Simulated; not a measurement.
# The AlN/GaN superlattice along [001]: levels across the interface, part 3 of 3

Wanted: how the levels line up in the AlN/GaN superlattice along [001].

DFT, LDA, plane-wave PAW, default files, scalar-relativistic.

So far. Step 3 (Layer-resolved bands, DOS and potential): The largest force component on a free atom is 0.001 eV/Å, so the atoms are at rest for these settings too.

### 5. An end member: GaN

System of this step: GaN. The structure is tetragonal, space group I-4m2 (No. 119). The conventional cell has a = 3.162 Å, b = 3.162 Å, c = 4.439 Å, α = 90.00°, β = 90.00°, γ = 90.00°. Nearest to Ga lie 4 N at 1.93 Å. N has 4 Ga at 1.93 Å nearest. Farther neighbours and most contacts between anions are not listed.

Input file input.yaml:

```yaml
crystal:
  lattice:
    - [3.1623566695, 0.0, 0.0]
    - [0.0, 3.1623566695, 0.0]
    - [0.0, 0.0, 4.4389202544]
  atoms:
    - { symbol: Ga, position: [0.0, 0.0, 0.0] }
    - { symbol: "N", position: [0.5, 0.0, 0.25] }
    - { symbol: Ga, position: [0.5, 0.5, 0.5] }
    - { symbol: "N", position: [0.0, 0.5, 0.75] }
kpoints:
  mp_grid: { grid: [10, 10, 8] }
scf:
  occupations: { method: fermi_dirac, width: 0.02 }
  n_extra_bands: 8
hamiltonian:
  xc: lda
  pseudopotentials: { kind: paw }
output:
  forces: true
  stress: true
  write_potential: true
  volumetric_format: []
  dos:
    projected: true
    de: 0.05
    e_range: [-30, 12]
    nscf_kmesh: { grid: [14, 14, 10] }
```

On the command line:

```console
dft run input.yaml --threads 3 --pin off --max-ram 8192MiB --backend cpu --events-out ev --progress --plain --runs-dir out
```

The job ended after 15 s (3 threads of Intel Xeon at 2.80GHz (Skylake/Cascade Lake), shared host; peak memory 0.45 GiB; 24 s of CPU time).

This step gave:

| Quantity | Value |
| --- | --- |
| free energy | -8164.1658 eV |
| Fermi energy | 10.74 eV |
| pressure | -0.7783 GPa |
| gap on the k-mesh | 1.906 eV |
| share of occupied states in no projected shell | 0.0015 of the occupied states in the window |

The DOS has structure finer than the step of the table below, so its rows give means over 1 eV, whole bins alone (the curve runs from -17.6 to 10.0 eV). Peaks (eV: height): total -15.1: 14.5, -13.6: 44.3, -13.3: 49.6; N 2p -13.6: 1.27, -6.1: 2.57, -1.3: 2.34, 7.6: 1.25; Ga 4p -15.1: 1.77, -2.7: 0.528, 6.1: 0.761, 7.6: 1.01; Ga 3d -15.1: 6.97, -13.6: 42.8, -13.3: 49.4; Ga 4s -15.2: 0.561, -6.1: 1.55, 7.6: 1.56.

The DOS by E, zero at the valence-band maximum; means over each step; values in states/eV/cell:

| E (eV) | total | N 2p | Ga 4p | Ga 3d | Ga 4s | N 2s |
| --- | --- | --- | --- | --- | --- | --- |
| -17 | 0 | 0 | 0 | 0 | 0 | 0 |
| -16 | 0.356 | 9.7e-4 | 0.0693 | 0.0342 | 0.0945 | 0.154 |
| -15 | 3.64 | 0.00348 | 0.494 | 1.59 | 0.194 | 1.35 |
| -14 | 4.88 | 0.136 | 0.0112 | 4.73 | 0.00838 | 0.00201 |
| -13 | 12.3 | 0.137 | 0.110 | 11.9 | 0.0679 | 0.0865 |
| -12 | 1.98 | 0.0402 | 0.281 | 1.05 | 0.112 | 0.492 |
| -11 | 0.876 | 0.00543 | 0.140 | 0.406 | 0.0173 | 0.307 |
| -10 | 0 | 0 | 0 | 0 | 0 | 0 |
| -9 | 0 | 0 | 0 | 0 | 0 | 0 |
| -8 | 0 | 0 | 0 | 0 | 0 | 0 |
| -7 | 0.491 | 0.254 | 0.0973 | 0.00485 | 0.123 | 0.0105 |
| -6 | 2.15 | 1.16 | 0.218 | 0.0433 | 0.633 | 0.0943 |
| -5 | 0.682 | 0.363 | 0.0751 | 0.0258 | 0.129 | 0.0867 |
| -4 | 1.49 | 0.937 | 0.339 | 0.0361 | 0.104 | 0.0688 |
| -3 | 2.20 | 1.54 | 0.449 | 0.0454 | 0.0978 | 0.0544 |
| -2 | 2.58 | 1.99 | 0.419 | 0.0620 | 0.0607 | 0.0379 |
| -1 | 2.11 | 1.78 | 0.218 | 0.0623 | 0.0209 | 0.0134 |
| 0 | 0.306 | 0.277 | 0.0134 | 0.0110 | 0.00108 | 8.5e-4 |
| 1 | 0 | 0 | 0 | 0 | 0 | 0 |
| 2 | 0.00775 | 9.6e-4 | 4.3e-4 | 0 | 0.00292 | 0.00328 |
| 3 | 0.0921 | 0.0169 | 0.0185 | 3.1e-4 | 0.0215 | 0.0321 |
| 4 | 0.568 | 0.0882 | 0.232 | 0.00263 | 0.0571 | 0.150 |
| 5 | 1.56 | 0.271 | 0.598 | 0.00564 | 0.216 | 0.361 |
| 6 | 1.62 | 0.338 | 0.668 | 0.00805 | 0.229 | 0.235 |
| 7 | 1.13 | 0.302 | 0.269 | 0.00398 | 0.351 | 0.0402 |
| 8 | 2.60 | 0.731 | 0.686 | 0.00824 | 0.874 | 0.0469 |
| 9 | 0.492 | 0.0738 | 0.225 | 0.00100 | 0.125 | 0.00998 |

This run's widths, added to any smearing of the DOS itself: Gaussian 0.2 eV, Lorentzian 0.2 eV plus 0.08 an eV of depth. Intensity against binding energy, zero at the valence-band maximum; values in % of the maximum within 13 eV:

| binding energy (eV) | 21.2 eV | 60 eV | 400 eV | 1486.7 eV | 8047.8 eV |
| --- | --- | --- | --- | --- | --- |
| -1 | 2.63 | 1.03 | 0.385 | 0.420 | 0.940 |
| 0 | 14.4 | 4.25 | 0.718 | 0.755 | 1.76 |
| 1 | 87.1 | 23.6 | 2.47 | 2.70 | 7.94 |
| 2 | 94.1 | 25.5 | 2.78 | 3.57 | 14.9 |
| 3 | 72.8 | 20.1 | 2.51 | 3.63 | 18.9 |
| 4 | 46.3 | 13.5 | 2.23 | 3.40 | 19.3 |
| 5 | 24.8 | 8.48 | 2.08 | 3.30 | 22.5 |
| 6 | 47.2 | 15.0 | 3.09 | 6.03 | 58.9 |
| 7 | 16.4 | 6.26 | 2.20 | 3.21 | 20.4 |
| 8 | 3.68 | 3.43 | 2.45 | 2.71 | 6.63 |
| 9 | 1.66 | 4.18 | 3.64 | 3.82 | 6.10 |
| 10 | 0.996 | 6.98 | 6.42 | 6.72 | 9.47 |
| 11 | - | 17.2 | 15.8 | 16.8 | 25.0 |
| 12 | - | 37.0 | 35.2 | 36.7 | 49.5 |
| 13 | - | 101 | 101 | 101 | 101 |
| 14 | - | 77.3 | 76.7 | 77.0 | 79.0 |
| 15 | - | 35.3 | 32.2 | 34.8 | 57.0 |
| 16 | - | 15.2 | 13.5 | 15.0 | 29.1 |
| 17 | - | 6.54 | 6.01 | 6.47 | 10.8 |

Maxima picked by a test of local sharpness, so broad peaks and shoulders can be missing; peaks within 0.45 eV of a curve's cut are left out. Valence peaks, by row:

| photon energy (eV) | binding energy (eV) | height (% of the maximum within 13 eV) | main shell | its share (%) |
| --- | --- | --- | --- | --- |
| 21.2 | 6.041 | 47.89 | N 2p | 97.69 |
| 21.2 | 1.341 | 100 | N 2p | 98.24 |
| 60 | 13.39 | 129.5 | Ga 3d | 97.46 |
| 60 | 6.041 | 15.14 | N 2p | 79.38 |
| 60 | 1.341 | 27.06 | N 2p | 93.19 |
| 400 | 13.39 | 129.8 | Ga 3d | 99.46 |
| 1487 | 13.39 | 129.4 | Ga 3d | 98.7 |
| 1487 | 6.041 | 6.109 | Ga 4s | 51.42 |
| 8048 | 14.99 | 57.09 | Ga 3d | 46.3 |
| 8048 | 13.39 | 124.7 | Ga 3d | 90.64 |
| 8048 | 6.091 | 60.15 | Ga 4s | 89.55 |

From the valence-band maximum. Table of planar mean, electrostatic potential by z:

z (Å), planar mean, electrostatic potential (eV) and a bar from the least value:
```
     0.00      -4.32 ######################
     0.15      -4.25 #######################
     0.44      -3.86 ##############################
     0.59      -4.15 #########################
     0.89      -5.14 #######
     1.04      -5.51 
     1.18      -5.51 
     1.48      -4.66 ###############
     1.63      -4.15 #########################
     1.78      -3.86 ##############################
     2.07      -4.25 #######################
     2.22      -4.32 ######################
     2.52      -3.99 ############################
     2.66      -3.86 ##############################
     2.81      -4.15 #########################
     3.11      -5.14 #######
     3.26      -5.51 
     3.40      -5.51 
     3.70      -4.66 ###############
     3.85      -4.15 #########################
     4.14      -3.99 ############################
     4.29      -4.25 #######################
```

Recipe: projected DOS times atomic cross section and asymmetry factor (unpolarised light, 54.7° from the beam), occupied states only, Fermi edge at 300 K, a Lorentzian width of 0.2 eV growing by 0.08 eV per eV of binding energy, and a resolution of 0.2 eV. Curves are cut 10 eV under the photon energy, above any shell that the free atom's threshold puts out of reach, or at the lower edge of the window: 10.7 eV at 21.2 eV, 17.6 eV at 60 eV, 17.6 eV at 400 eV, 17.6 eV at 1486.7 eV and 17.6 eV at 8047.8 eV. Matrix elements of the solid and inelastic losses aren't modelled, nor non-dipole terms, which matter above 3 keV.

Share of each shell in the spectrum's area (%), by photon energy:

| shell | 21.2 eV | 60 eV | 400 eV | 1486.7 eV | 8047.8 eV |
| --- | --- | --- | --- | --- | --- |
| Ga 4s | 0.0 | 0.5 | 0.5 | 2.9 | 31.2 |
| Ga 4p | 2.4 | 0.2 | 0.5 | 1.9 | 6.5 |
| Ga 3d | 0.0 | 69.6 | 95.2 | 89.6 | 49.2 |
| N 2s | 0.0 | 5.3 | 2.5 | 4.8 | 12.7 |
| N 2p | 97.5 | 24.5 | 1.3 | 0.7 | 0.4 |

### 6. Results

* valence top of GaN above that of AlN: +0.62 eV (mean potential over one period in the middle of each side, tied to the strained bulks)
* gaps of the strained bulks: AlN 2.91 eV, GaN 1.91 eV

**Reading.** The valence top of GaN above that of AlN comes to +0.62 eV. Step by step: the mean potential in the middle of the AlN side and of the GaN side, each less its bulk's mean potential counted from that bulk's valence top, puts the two valence tops at -0.37 and +0.25 eV on the superlattice's scale. A full set of core levels wasn't obtained in this session. At 21.2 eV the valence spectrum has its highest listed peaks within 10.8 eV at 1.5 eV (N 2p), 5.1 eV (N 2p) and 5.8 eV (N 2p). The shell named is the one with most of the intensity, cross sections included, not always the one with most states there. In the main run, from 1486.7 eV towards hard X-rays the Ga 4s share grows by 17 points, as its cross section falls more slowly with photon energy than those of the shells it gains on. Semilocal functionals put filled localised shells such as Ga 3d too near the top of the filled states. The offset carries the semilocal error of both valence tops and lacks spin–orbit coupling, and each side is only a few planes thick. Semilocal gaps are too small as a rule.

[Logs are printed without paths, hosts, clocks, repeated set-up lines and the standing remarks that a program may print on its own settings, such as how far it seeks lower states.]

[Hosts, paths, dates, database ids (printed as entryN), source tags and the programs' standing remarks are cut or masked in the printed files.]

[Maps of the electrostatic potential energy from the program leave out the sawtooth potential of an applied field or a dipole correction, so their vacuum need not be flat; work functions include it.]
